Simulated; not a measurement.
# Preparing Cs2S (Pnma) as a host crystal, part 2 of 3

Aim: the runs on the perfect crystal Cs2S (Pnma) that a defect calculation needs first.

Plane-wave PAW DFT, LDA; single point of the host's primitive cell on a dense mesh (the session's first sound run).

So far: The structure; Primitive cell on a dense mesh; Self-consistent run.

### Step 4. Defect free supercell relaxed from its symmetric sites

This cell, the one that will hold the defects, is built from the relaxed host. Its coarser k-points can move the atoms a little, so it is relaxed from the symmetric sites, as the reference for the test of stability.

This step: plane-wave PAW DFT, LDA; relaxation of the defect-free supercell from its symmetric sites.

Input file pristine.symmetric/input.yaml:

```yaml
crystal:
  lattice:
    - [16.485641927, 0.0, 0.0]
    - [8.2428209635, 10.3725777489, 0.0]
    - [0.0, 0.0, 20.2160651735]
  atoms:
    - { symbol: Cs, position: [0.0477738732, 0.375, 0.16241268] }
    - { symbol: Cs, position: [0.2977738732, 0.875, 0.16241268] }
    - { symbol: Cs, position: [0.2022261268, 0.125, 0.33758732] }
    - { symbol: Cs, position: [0.4522261268, 0.625, 0.33758732] }
    - { symbol: Cs, position: [0.0477738732, 0.875, 0.08758732] }
    - { symbol: Cs, position: [0.2977738732, 0.375, 0.08758732] }
    - { symbol: Cs, position: [0.2022261268, 0.625, 0.41241268] }
    - { symbol: Cs, position: [0.4522261268, 0.125, 0.41241268] }
    - { symbol: Cs, position: [0.2393077219, 0.875, 0.4638394546] }
    - { symbol: Cs, position: [0.4893077219, 0.375, 0.4638394546] }
    - { symbol: Cs, position: [0.0106922781, 0.625, 0.0361605453] }
    - { symbol: Cs, position: [0.2606922781, 0.125, 0.0361605453] }
    - { symbol: Cs, position: [0.2393077219, 0.375, 0.2861605454] }
    - { symbol: Cs, position: [0.4893077219, 0.875, 0.2861605454] }
    - { symbol: Cs, position: [0.0106922781, 0.125, 0.2138394546] }
    - { symbol: Cs, position: [0.2606922781, 0.625, 0.2138394546] }
    - { symbol: S, position: [0.1914446466, 0.875, 0.3061960219] }
    - { symbol: S, position: [0.4414446466, 0.375, 0.3061960219] }
    - { symbol: S, position: [0.0585553534, 0.625, 0.1938039781] }
    - { symbol: S, position: [0.3085553534, 0.125, 0.1938039781] }
    - { symbol: S, position: [0.1914446466, 0.375, 0.4438039781] }
    - { symbol: S, position: [0.4414446466, 0.875, 0.4438039781] }
    - { symbol: S, position: [0.0585553534, 0.125, 0.0561960219] }
    - { symbol: S, position: [0.3085553534, 0.625, 0.0561960219] }
    - { symbol: Cs, position: [0.0477738732, 0.375, 0.66241268] }
    - { symbol: Cs, position: [0.2977738732, 0.875, 0.66241268] }
    - { symbol: Cs, position: [0.2022261268, 0.125, 0.83758732] }
    - { symbol: Cs, position: [0.4522261268, 0.625, 0.83758732] }
    - { symbol: Cs, position: [0.0477738732, 0.875, 0.58758732] }
    - { symbol: Cs, position: [0.2977738732, 0.375, 0.58758732] }
[... 60 atom lines left out ...]
    - { symbol: S, position: [0.5585553533, 0.625, 0.6938039781] }
    - { symbol: S, position: [0.8085553534, 0.125, 0.6938039781] }
    - { symbol: S, position: [0.6914446466, 0.375, 0.9438039781] }
    - { symbol: S, position: [0.9414446466, 0.875, 0.9438039781] }
    - { symbol: S, position: [0.5585553533, 0.125, 0.5561960219] }
    - { symbol: S, position: [0.8085553534, 0.625, 0.5561960219] }
basis:
  ecutwfc: 420
  xc_grid: 2
hamiltonian:
  xc: lda
kpoints:
  mp_grid: { grid: [1, 1, 1] }
scf:
  occupations: { method: fermi_dirac, width: 0.01 }
  max_iter: 80
output:
  forces: true
relax:
  f_tol: 0.01
  max_steps: 60
  escape_saddle: false
checkpoint:
  write: "../pristine.symmetric.run"
  compress: false
  write_wavefunctions: false
  write_every: 100000
```

Launch:

```bash
dft run input.yaml --threads 4 --pin off --max-ram 15073MiB --backend cpu --events-out ev --progress --plain --runs-dir out
```

Numbers of over 12 decimals in the logs are rounded to 6 here.

Output:

```text
[... repeated set-up lines and file paths are left out, and long positions are rounded to six places ...]
[...]
Crystal: 96 atoms, lattice volume = 3456.919 Å³
Basis set: ecut = 420 eV, 67587 PW (Γ), exchange–correlation on 240×180×288 points (8 copies of the dense FFT grid, shifted against one another)
Bands: 480, of which v1, the nominal top of the filled ones, is band 384 counted from 1 (383 counted from 0)
Symmetry: 64 space group operations
[...]
k-points: 1
[...]
SCF iter   1: F=—  HF=-380244.853558 eV  |F-HF|=—  |Δ(HF+E_count)|=         —  Δρ=4.61e-3  dr2=1.19e0  ethr=1.77e-3  ⟨swp⟩=11.0  Hψ=2866  notcnv=0  defer=31
[...]
SCF iter   6: F=-380244.531264 eV  HF=-380244.531264 eV  |F-HF|=1.05e-9  |Δ(HF+E_count)|=   9.42e-6  Δρ=3.18e-6  dr2=4.86e-7  ethr=3.26e-10  ⟨swp⟩=4.0  Hψ=1633  notcnv=0
SCF 1 converged in 6 iterations: F = -380244.531264 eV  dr2 = 4.86e-7
[...]
relax step   1: F+E_penalty+E_count = -380244.53126448 eV  Δ(F+E_penalty+E_count) = +0.000e0 eV  max|allowed force component| = 2.333e-2 eV/Å  Δτ_max = 0.0000 Å  (6 SCF iters, dr2 threshold 2.50e-6 eV, accepted)
[... the SCF cycles and remarks between the steps are left out from here to the last step ...]
relax step   2: F+E_penalty+E_count = -380244.54563309 eV  Δ(F+E_penalty+E_count) = -1.437e-2 eV  max|allowed force component| = 1.132e-2 eV/Å  Δτ_max = 0.0141 Å  (6 SCF iters, accepted)
SCF iter   1: F=—  HF=-380244.549105 eV  |F-HF|=—  |Δ(HF+E_count)|=         —  Δρ=3.10e-4  dr2=3.86e-3  ethr=5.47e-6  ⟨swp⟩=5.0  Hψ=1118  notcnv=0  defer=92
[...]
SCF iter   6: F=-380244.549030 eV  HF=-380244.549030 eV  |F-HF|=7.74e-9  |Δ(HF+E_count)|=  4.66e-10  Δρ=5.56e-7  dr2=1.75e-8  ethr=1.30e-11  ⟨swp⟩=4.0  Hψ=1284  notcnv=0
SCF 3 converged in 6 iterations: F = -380244.549030 eV  dr2 = 1.75e-8
relax step   3: F+E_penalty+E_count = -380244.54903043 eV  Δ(F+E_penalty+E_count) = -3.397e-3 eV  max|allowed force component| = 2.663e-3 eV/Å  Δτ_max = 0.0109 Å  (6 SCF iters, accepted)
SCF converged after 6 iterations
Free energy (F): -380244.549030 eV
[...]
Internal energy: -380244.549030 eV  (E = F + TS)
E sigma→0 (E₀):  -380244.549030 eV
Fermi energy:    6.884386 eV
[...]
--- Forces (eV/Å), atoms counted from 1 ---
  atom   1  Cs     0.00258544     0.00000000     0.00168085
  atom   2  Cs     0.00258544     0.00000000     0.00168085
  atom   3  Cs    -0.00258544     0.00000000    -0.00168085
  atom   4  Cs    -0.00258544    -0.00000000    -0.00168085
  atom   5  Cs     0.00258544     0.00000000    -0.00168085
  atom   6  Cs     0.00258544     0.00000000    -0.00168085
  atom   7  Cs    -0.00258544    -0.00000000     0.00168085
  atom   8  Cs    -0.00258544    -0.00000000     0.00168085
  atom   9  Cs     0.00052111     0.00000000     0.00096096
  atom  10  Cs     0.00052111    -0.00000000     0.00096096
  atom  11  Cs    -0.00052111     0.00000000    -0.00096096
  atom  12  Cs    -0.00052111     0.00000000    -0.00096096
  atom  13  Cs     0.00052111     0.00000000    -0.00096096
  atom  14  Cs     0.00052111     0.00000000    -0.00096096
  atom  15  Cs    -0.00052111    -0.00000000     0.00096096
  atom  16  Cs    -0.00052111    -0.00000000     0.00096096
  atom  17  S      0.00266258    -0.00000000    -0.00251419
  atom  18  S      0.00266258     0.00000000    -0.00251419
  atom  19  S     -0.00266258     0.00000000     0.00251419
  atom  20  S     -0.00266258     0.00000000     0.00251419
  atom  21  S      0.00266258     0.00000000     0.00251419
  atom  22  S      0.00266258     0.00000000     0.00251419
  atom  23  S     -0.00266258    -0.00000000    -0.00251419
  atom  24  S     -0.00266258     0.00000000    -0.00251419
  atom  25  Cs     0.00258544    -0.00000000     0.00168085
  atom  26  Cs     0.00258544    -0.00000000     0.00168085
  atom  27  Cs    -0.00258544    -0.00000000    -0.00168085
  atom  28  Cs    -0.00258544    -0.00000000    -0.00168085
  atom  29  Cs     0.00258544    -0.00000000    -0.00168085
  atom  30  Cs     0.00258544     0.00000000    -0.00168085
  atom  31  Cs    -0.00258544    -0.00000000     0.00168085
  atom  32  Cs    -0.00258544    -0.00000000     0.00168085
  atom  33  Cs     0.00052111    -0.00000000     0.00096096
  atom  34  Cs     0.00052111    -0.00000000     0.00096096
  atom  35  Cs    -0.00052111     0.00000000    -0.00096096
  atom  36  Cs    -0.00052111     0.00000000    -0.00096096
  atom  37  Cs     0.00052111     0.00000000    -0.00096096
  atom  38  Cs     0.00052111     0.00000000    -0.00096096
  atom  39  Cs    -0.00052111    -0.00000000     0.00096096
  atom  40  Cs    -0.00052111    -0.00000000     0.00096096
[...]
atom  85  Cs     0.00052111     0.00000000    -0.00096096
  atom  86  Cs     0.00052111     0.00000000    -0.00096096
  atom  87  Cs    -0.00052111    -0.00000000     0.00096096
  atom  88  Cs    -0.00052111    -0.00000000     0.00096096
  atom  89  S      0.00266258    -0.00000000    -0.00251419
  atom  90  S      0.00266258    -0.00000000    -0.00251419
  atom  91  S     -0.00266258     0.00000000     0.00251419
  atom  92  S     -0.00266258     0.00000000     0.00251419
  atom  93  S      0.00266258     0.00000000     0.00251419
  atom  94  S      0.00266258     0.00000000     0.00251419
  atom  95  S     -0.00266258    -0.00000000    -0.00251419
  atom  96  S     -0.00266258    -0.00000000    -0.00251419
  max |Σ_I F_I| component: 1.65e-17 eV/Å
--- Relaxed structure (3 steps of the walk, 3 accepted, 0 SCFs on fresh bases) ---
  F+E_penalty+E_count = -380244.54903043 eV   max|allowed force component| = 2.663e-3 eV/Å
  atoms:
    - { symbol: Cs, position: [0.047975, 0.375, 0.162556] }
    - { symbol: Cs, position: [0.297975, 0.875, 0.162556] }
    - { symbol: Cs, position: [0.202025, 0.125, 0.337444] }
    - { symbol: Cs, position: [0.452025, 0.625, 0.337444] }
    - { symbol: Cs, position: [0.047975, 0.875, 0.087444] }
    - { symbol: Cs, position: [0.297975, 0.375, 0.087444] }
    - { symbol: Cs, position: [0.202025, 0.625, 0.412556] }
    - { symbol: Cs, position: [0.452025, 0.125, 0.412556] }
    - { symbol: Cs, position: [0.239094, 0.875, 0.462748] }
    - { symbol: Cs, position: [0.489094, 0.375, 0.462748] }
    - { symbol: Cs, position: [0.010906, 0.625, 0.037252] }
    - { symbol: Cs, position: [0.260906, 0.125, 0.037252] }
    - { symbol: Cs, position: [0.239094, 0.375, 0.287252] }
    - { symbol: Cs, position: [0.489094, 0.875, 0.287252] }
    - { symbol: Cs, position: [0.010906, 0.125, 0.212748] }
    - { symbol: Cs, position: [0.260906, 0.625, 0.212748] }
    - { symbol: S, position: [0.190799, 0.875, 0.305200] }
    - { symbol: S, position: [0.440799, 0.375, 0.305200] }
    - { symbol: S, position: [0.059201, 0.625, 0.194800] }
    - { symbol: S, position: [0.309201, 0.125, 0.194800] }
    - { symbol: S, position: [0.190799, 0.375, 0.444800] }
    - { symbol: S, position: [0.440799, 0.875, 0.444800] }
    - { symbol: S, position: [0.059201, 0.125, 0.055200] }
    - { symbol: S, position: [0.309201, 0.625, 0.055200] }
    - { symbol: Cs, position: [0.047975, 0.375, 0.662556] }
    - { symbol: Cs, position: [0.297975, 0.875, 0.662556] }
    - { symbol: Cs, position: [0.202025, 0.125, 0.837444] }
    - { symbol: Cs, position: [0.452025, 0.625, 0.837444] }
    - { symbol: Cs, position: [0.047975, 0.875, 0.587444] }
    - { symbol: Cs, position: [0.297975, 0.375, 0.587444] }
    - { symbol: Cs, position: [0.202025, 0.625, 0.912556] }
    - { symbol: Cs, position: [0.452025, 0.125, 0.912556] }
    - { symbol: Cs, position: [0.239094, 0.875, 0.962748] }
    - { symbol: Cs, position: [0.489094, 0.375, 0.962748] }
    - { symbol: Cs, position: [0.010906, 0.625, 0.537252] }
    - { symbol: Cs, position: [0.260906, 0.125, 0.537252] }
    - { symbol: Cs, position: [0.239094, 0.375, 0.787252] }
    - { symbol: Cs, position: [0.489094, 0.875, 0.787252] }
    - { symbol: Cs, position: [0.010906, 0.125, 0.712748] }
    - { symbol: Cs, position: [0.260906, 0.625, 0.712748] }
    - { symbol: S, position: [0.190799, 0.875, 0.805200] }
    - { symbol: S, position: [0.440799, 0.375, 0.805200] }
    - { symbol: S, position: [0.059201, 0.625, 0.694800] }
    - { symbol: S, position: [0.309201, 0.125, 0.694800] }
    - { symbol: S, position: [0.190799, 0.375, 0.944800] }
    - { symbol: S, position: [0.440799, 0.875, 0.944800] }
    - { symbol: S, position: [0.059201, 0.125, 0.555200] }
    - { symbol: S, position: [0.309201, 0.625, 0.555200] }
    - { symbol: Cs, position: [0.547975, 0.375, 0.162556] }
    - { symbol: Cs, position: [0.797975, 0.875, 0.162556] }
    - { symbol: Cs, position: [0.702025, 0.125, 0.337444] }
    - { symbol: Cs, position: [0.952025, 0.625, 0.337444] }
    - { symbol: Cs, position: [0.547975, 0.875, 0.087444] }
    - { symbol: Cs, position: [0.797975, 0.375, 0.087444] }
    - { symbol: Cs, position: [0.702025, 0.625, 0.412556] }
    - { symbol: Cs, position: [0.952025, 0.125, 0.412556] }
[...]
- { symbol: S, position: [0.690799, 0.875, 0.305200] }
    - { symbol: S, position: [0.940799, 0.375, 0.305200] }
    - { symbol: S, position: [0.559201, 0.625, 0.194800] }
    - { symbol: S, position: [0.809201, 0.125, 0.194800] }
    - { symbol: S, position: [0.690799, 0.375, 0.444800] }
    - { symbol: S, position: [0.940799, 0.875, 0.444800] }
    - { symbol: S, position: [0.559201, 0.125, 0.055200] }
    - { symbol: S, position: [0.809201, 0.625, 0.055200] }
[...]
- { symbol: Cs, position: [0.547975, 0.875, 0.587444] }
    - { symbol: Cs, position: [0.797975, 0.375, 0.587444] }
    - { symbol: Cs, position: [0.702025, 0.625, 0.912556] }
    - { symbol: Cs, position: [0.952025, 0.125, 0.912556] }
    - { symbol: Cs, position: [0.739094, 0.875, 0.962748] }
    - { symbol: Cs, position: [0.989094, 0.375, 0.962748] }
    - { symbol: Cs, position: [0.510906, 0.625, 0.537252] }
    - { symbol: Cs, position: [0.760906, 0.125, 0.537252] }
    - { symbol: Cs, position: [0.739094, 0.375, 0.787252] }
    - { symbol: Cs, position: [0.989094, 0.875, 0.787252] }
    - { symbol: Cs, position: [0.510906, 0.125, 0.712748] }
    - { symbol: Cs, position: [0.760906, 0.625, 0.712748] }
    - { symbol: S, position: [0.690799, 0.875, 0.805200] }
    - { symbol: S, position: [0.940799, 0.375, 0.805200] }
    - { symbol: S, position: [0.559201, 0.625, 0.694800] }
    - { symbol: S, position: [0.809201, 0.125, 0.694800] }
    - { symbol: S, position: [0.690799, 0.375, 0.944800] }
    - { symbol: S, position: [0.940799, 0.875, 0.944800] }
    - { symbol: S, position: [0.559201, 0.125, 0.555200] }
    - { symbol: S, position: [0.809201, 0.625, 0.555200] }
```

Elapsed: 1.9 min, on 4 threads of Arm Neoverse V1, shared host; peak memory 4.1 GiB; 7.4 min of CPU time.

Step by step:

```tsv
step	energy less that of the first step (eV)	largest force component (eV/Å)
1	0.0000	0.0233
2	-0.0144	0.0113
3	-0.0178	0.0027
```

The run keeps the 64 symmetry operations that it works with, so distortions that break them were not tested.

The atoms that moved most (Å):

```tsv
atom	dx	dy	dz	length
S94	-0.011	0.000	0.020	0.023
S89	-0.011	0.000	-0.020	0.023
S90	-0.011	0.000	-0.020	0.023
S46	-0.011	0.000	0.020	0.023
S93	-0.011	0.000	0.020	0.023
S45	-0.011	0.000	0.020	0.023
S70	-0.011	0.000	0.020	0.023
S41	-0.011	0.000	-0.020	0.023
```

First to last step the energy falls by 0.018 eV; the largest move, 0.023 Å, is that of S94 and 63 other atoms alike.

(Part 2 of 3 ends here.)

[Logs are printed without paths, hosts, clocks, repeated set-up lines and the standing remarks that a program may print on its own settings, such as how far it seeks lower states.]

[Hosts, paths, dates, database ids (printed as entryN), source tags and the programs' standing remarks are cut or masked in the printed files.]

[Runs of the host that timed out are not shown.]

[For some hosts the program warned that the k-mesh of the response run may be too coarse for force constants and the static dielectric constant; such warnings are not always shown.]

[The program warned that the k-mesh of a response run behind this text may be too coarse: force constants, and the static dielectric constant and all else formed from them, are not shown converged.]
